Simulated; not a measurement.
# KF (Carobbiite, Fm-3m): thermal expansion from first principles, part 2 of 5

Aim: the lattice, expansion, heat capacity and bulk modulus of KF (Carobbiite) as it warms.

Measurements to reproduce:
- volume expansion coefficient 104.4 1e-6/K and heat capacity C_P per formula unit 49 J/mol/K near room temperature (given in “High-Throughput Prediction of Finite-Temperature Properties using the Quasi-Harmonic Approximation”, 2016, arXiv:1603.06924)
- volume expansion coefficient 95.1 1e-6/K near room temperature (given in “Descriptors for thermal expansion in solids”, 2017, arXiv:1701.03966)

DFT LDA, scalar-relativistic, plane waves, PAW.

So far. Step 2 (Probe on a coarse mesh): The start is under -3.5 GPa at this level and looks like an insulator or semiconductor on this mesh.

### 4. A second relaxation

The relaxation is run once more from where the first one ended, as the script does after a large change of volume or of the gap, with mesh and occupations reviewed.

File input.yaml:

```yaml
crystal:
  lattice:
    - [0.0, 2.5812889193, 2.5812889193]
    - [2.5812889193, 0.0, 2.5812889193]
    - [2.5812889193, 2.5812889193, 0.0]
  atoms:
    - { symbol: K, position: [0.0, 0.0, 0.0] }
    - { symbol: F, position: [0.5, 0.5, 0.5] }
kpoints:
  mp_grid: { grid: [8, 8, 8] }
hamiltonian:
  xc: lda
scf:
  occupations: { method: gaussian, width: 0.02 }
output:
  forces: true
  stress: true
  eigenvalues: true
  write_density: true
  write_potential: true
  elf: true
  volumetric_format: npy
relax:
  adjacent_minimum: "off"
  f_tol: 0.005
  max_steps: 80
  cell: { stress_tol: 0.05 }
```

Started as:

```bash
> dft run input.yaml --threads 4 --pin off --max-ram 16384MiB --backend cpu --events-out ev --progress --plain --runs-dir out
```

Numbers of over 12 decimals in the logs are rounded to 6 here.

The program printed:

```text
[...]
Crystal: 2 atoms, lattice volume = 34.399 Å³
Basis set: ecut = 420 eV, 645 PW (Γ)
Bands: 12, of which v1, the nominal top of the filled ones, is band 8 counted from 1 (7 counted from 0)
Symmetry: 48 space group operations
[...]
k-points: 29 of 512
[...]
SCF iter   1: F=—  HF=-2292.800176 eV  |F-HF|=—  |Δ(HF+E_count)|=         —  Δρ=1.66e-2  dr2=7.00e-2  ethr=1.77e-3  ⟨swp⟩=6.4  Hψ=2264  notcnv=0
[...]
SCF iter   6: F=-2292.778749 eV  HF=-2292.778749 eV  |F-HF|=9.66e-9  |Δ(HF+E_count)|=   1.33e-8  Δρ=7.21e-6  dr2=1.12e-8  ethr=5.79e-10  ⟨swp⟩=5.0  Hψ=1788  notcnv=0
SCF 1 converged in 6 iterations: F = -2292.778749 eV  dr2 = 1.12e-8
[...]
relax step   1: F+E_penalty+E_count = -2292.77874894 eV  Δ(F+E_penalty+E_count) = +0.000e0 eV  max|allowed force component| = 1.265e-28 eV/Å  Δτ_max = 0.0000 Å  P = -0.012 GPa  Ω = 34.399 Å³  (6 SCF iters, dr2 threshold 1.00e-7 eV, accepted)
[...]
SCF iter   4: F=-2292.778749 eV  HF=-2292.778749 eV  |F-HF|=5.00e-12  |Δ(HF+E_count)|=  2.27e-12  Δρ=3.00e-7  dr2=1.15e-11  ethr=1.00e-12  ⟨swp⟩=5.0  Hψ=1229  notcnv=0
SCF 2 converged in 4 iterations: F = -2292.778749 eV  dr2 = 1.15e-11
relax step   2: F+E_penalty+E_count = -2292.77874894 eV  Δ(F+E_penalty+E_count) = -6.676e-9 eV  max|allowed force component| = 4.378e-29 eV/Å  Δτ_max = 0.0000 Å  P = -0.011 GPa  Ω = 34.399 Å³  stress off target by 1.12e-2 GPa  SCF on the basis re-selected at this cell (its energy is not comparable with the rows above)  (4 SCF iters)
basis re-selected at this cell: Δ(F+E_penalty+E_count) = -6.676e-9 eV, ΔP = +0.000 GPa vs the last step (what re-selecting the basis moved, of the pressure what is left beyond the Pulay correction that the steps carried, after the strain that the cell walked since its last selection, with what the two solves' SCF thresholds leave and, on support functions, any second-order correction that the steps lacked; it is no m [...]
SCF converged after 4 iterations
Free energy (F): -2292.778749 eV
[...]
Internal energy: -2292.778749 eV  (E = F + TS)
E sigma→0 (E₀):  -2292.778749 eV
Fermi energy:    4.958723 eV
[...]
--- Stress (GPa, compression-positive) ---
       -0.011203       0.000000       0.000000
       -0.000000      -0.011203      -0.000000
        0.000000      -0.000000      -0.011203
  P = ⅓ Tr σ = -0.0112 GPa (-0.112 kbar)
--- Band table (eV; the first three rows and the last of 29) ---
  k-point 0: bands = [... 4 lower, -6.9760, 1.7756, 1.7756, 1.7756, 8.1418, 12.5715, 12.5715, 12.5715]
  k-point 1: bands = [... 4 lower, -6.9826, 1.6007, 1.7037, 1.7037, 8.6233, 12.2836, 12.8089, 12.8089]
  k-point 2: bands = [... 4 lower, -6.9982, 1.2366, 1.5362, 1.5362, 9.7835, 11.9342, 13.4062, 13.4062]
  k-point 28: bands = [... 4 lower, -7.0801, 1.2602, 1.6571, 1.6571, 11.5699, 11.5699, 13.4381, 15.7584]
--- Relaxed structure (1 steps of the walk, 1 accepted, 1 SCFs on fresh bases) ---
[...]
cell:  # Å, volume = 34.3985 Å³
    - [0.0, 2.5812889193, 2.5812889193]
    - [2.5812889193, 0.0, 2.5812889193]
    - [2.5812889193, 2.5812889193, 0.0]
  atoms:
    - { symbol: K, position: [0.0, 0.0, 0.0] }
    - { symbol: F, position: [0.500000, 0.500000, 0.500000] }
```

Elapsed: 1.1 s, on 4 threads of Arm Neoverse V2, shared host; peak memory 0.28 GiB.

Little changed from the start: no atom moved by 0.005 Å and no cell edge by 0.1 %.

ELF in the ac plane of the conventional cell at fractional y = 0.000, with atoms of K and F within 0.2 Å of it. It is the smooth field of the valence electrons, not physical close to the nuclei.

Ten even steps from '_' (0.01) to '@' (0.85), each cell a mean:
```
%%@@%%..--%%%%%%@@**..++@@@@
@@@@**__::##%%%%%%==__--%%@@
++==..____::------..____--++
..__________......________..
**++::__..**%%%%##--__..==**
@@%%++__==@@@@@@@@##..--%%@@
**@@**..++@@%%##@@%%..--%%%%
%%@@**..++@@@@%%@@%%..--%%%%
%%%%==__--%%@@@@@@**__::##%%
----..____--++++==..____::--
....________....__________..
%%##--__..==****++::__..**%%
@@@@##..--%%@@@@%%++__==@@@@
##@@%%..--%%%%**@@**..++@@%%
```
Columns run along a (5.2 Å), rows up along c (5.2 Å), edges of the conventional cell, whose origin can differ from the input's. Atoms in or near the plane, at fractional coordinates: K at (0.00, 0.00), K at (0.50, 0.50), F at (0.50, 0.00), F at (0.00, 0.50).

Electrostatic potential energy in the ac plane of the conventional cell at fractional y = 0.000, with atoms of K and F within 0.2 Å of it. With pseudopotentials it is smooth inside the atoms' cores, unlike the true potential.

Ten even steps from '0' (-42 eV) to '9' (9 eV), each cell a mean:
```
02699721499840
35899976899964
88999999999998
99999999999999
99999866789999
36998521379984
03998300169961
14998400269972
68999643589997
99999988899999
99999999999999
67899999999986
13799843699852
01699610399830
```
Columns run along a (5.2 Å; values clipped at the 3rd and 97th percentile), rows up along c (5.2 Å), edges of the conventional cell, whose origin can differ from the input's. Atoms in or near the plane, at fractional coordinates: K at (0.00, 0.00), K at (0.50, 0.50), F at (0.50, 0.00), F at (0.00, 0.50).

Valence density in the ac plane of the conventional cell at fractional y = 0.000, with atoms of K and F within 0.2 Å of it. It is the smooth field of the valence electrons, not physical close to the nuclei.

Ten steps, logarithmic in the rise over the least value, from '_' (0 e/Å³) to '@' (11 e/Å³), each cell a mean:
```
####==..::++%%@@##--..--**##
**++--....--++**==::__::==**
--::..____..::::..______::--
....______....::..________..
==::..__..--====--..____::--
##++::..::++####**--....==##
@@##==..--**######==::::**@@
@@##--..--**######==..::++%%
**==::__::==****++--....--++
::..______::----::..____..::
::..________......______....
==--..____::--==::..__..--==
##**--....==####++::..::++##
####==::::**@@@@##==..--**##
```
Columns run along a (5.2 Å), rows up along c (5.2 Å), edges of the conventional cell, whose origin can differ from the input's. Atoms in or near the plane, at fractional coordinates: K at (0.00, 0.00), K at (0.50, 0.50), F at (0.50, 0.00), F at (0.00, 0.50).

### 5. Relaxing to small residual forces and stress

The relaxation is repeated with tighter thresholds on force and stress, since phonons are sensitive to what is left; a change of mesh or smearing in the input moves the cell too.

input.yaml, the sections that differ from step 4:

```yaml
scf:
  occupations: { method: fixed }
output:
  forces: true
  stress: true
  eigenvalues: true
relax:
  adjacent_minimum: "off"
  f_tol: 0.001
  max_steps: 60
  cell: { stress_tol: 0.01 }
# crystal, kpoints, hamiltonian: as in step 4
```

The program printed:

```text
[...]
Crystal: 2 atoms, lattice volume = 34.399 Å³
Basis set: ecut = 420 eV, 645 PW (Γ)
Bands: 12, of which v1, the nominal top of the filled ones, is band 8 counted from 1 (7 counted from 0)
Symmetry: 48 space group operations
[...]
k-points: 29 of 512
[...]
k-point 28: bands = [... 4 lower, -7.0773, 1.2619, 1.6593, 1.6593, 11.5728, 11.5728, 13.4416, 15.7623]
--- Relaxed structure (2 steps of the walk, 2 accepted, 1 SCFs on fresh bases) ---
[...]
cell:  # Å, volume = 34.3898 Å³
    - [0, 2.581070, 2.581070]
    - [2.581070, 0, 2.581070]
    - [2.581070, 2.581070, 0]
  atoms:
    - { symbol: K, position: [0, 0, 0] }
    - { symbol: F, position: [0.5, 0.5, 0.5] }
[key lines of the parts left out:]
SCF converged after 6 iterations
Free energy (F): -2292.778776 eV
Fermi energy:    1.777626 eV
P = ⅓ Tr σ = 0.0000 GPa (0.000 kbar)
```

Wall time 0.77 s (4 threads); peak memory 0.27 GiB.

Little changed from the start: no atom moved by 0.005 Å and no cell edge by 0.1 %.

Numbers from this step:

```yaml
pressure: 3.66e-5 GPa
gap_on_the_k_mesh: 6.368 eV
volume_per_atom: 17.19 Å³
```

The residual pressure is 3.7e-5 GPa, small enough for phonons.

### 6. A new level, relaxed again

The functional, the potentials or the cutoff change, so the crystal is relaxed again at the new setting.

input.yaml, the sections that differ from step 5:

```yaml
crystal:
  lattice:
    - [0.0, 2.5810700738, 2.5810700738]
    - [2.5810700738, 0.0, 2.5810700738]
    - [2.5810700738, 2.5810700738, 0.0]
  atoms:
    - { symbol: K, position: [0.0, 0.0, 0.0] }
    - { symbol: F, position: [0.5, 0.5, 0.5] }
basis:
  ecutwfc: 550.0
# kpoints, hamiltonian, scf, output, relax: as in step 5
```

The program printed:

```text
[...]
Crystal: 2 atoms, lattice volume = 34.390 Å³
Basis set: ecut = 550 eV, 965 PW (Γ)
Bands: 12, of which v1, the nominal top of the filled ones, is band 8 counted from 1 (7 counted from 0)
Symmetry: 48 space group operations
[...]
k-points: 29 of 512
[...]
k-point 28: bands = [... 4 lower, -7.0766, 1.2631, 1.6605, 1.6605, 11.5732, 11.5732, 13.4420, 15.7630]
--- Relaxed structure (1 steps of the walk, 1 accepted, 1 SCFs on fresh bases) ---
[...]
cell:  # Å, volume = 34.3898 Å³
    - [0.0, 2.5810700738, 2.5810700738]
    - [2.5810700738, 0.0, 2.5810700738]
    - [2.5810700738, 2.5810700738, 0.0]
  atoms:
    - { symbol: K, position: [0.0, 0.0, 0.0] }
    - { symbol: F, position: [0.500000, 0.500000, 0.500000] }
[key lines of the parts left out:]
SCF converged after 5 iterations
Free energy (F): -2292.786394 eV
Fermi energy:    1.777915 eV
P = ⅓ Tr σ = 0.0035 GPa (0.035 kbar)
```

Elapsed: 0.73 s, on 4 threads; peak memory 0.29 GiB; 2.2 s of CPU time.

Little changed from the start: no atom moved by 0.005 Å and no cell edge by 0.1 %.

This step gave:

| Property | Result |
| --- | --- |
| pressure | 0.003473 GPa |

The residual pressure is 0.0035 GPa, small enough for phonons.

(Part 2 of 5 ends here.)

[Logs are printed without paths, hosts, clocks, repeated set-up lines and the standing remarks that a program may print on its own settings, such as how far it seeks lower states.]

[Hosts, paths, dates, database ids (printed as entryN), source tags and the programs' standing remarks are cut or masked in the printed files.]

[A step with changed settings may run another functional than the one named; its input shows which.]
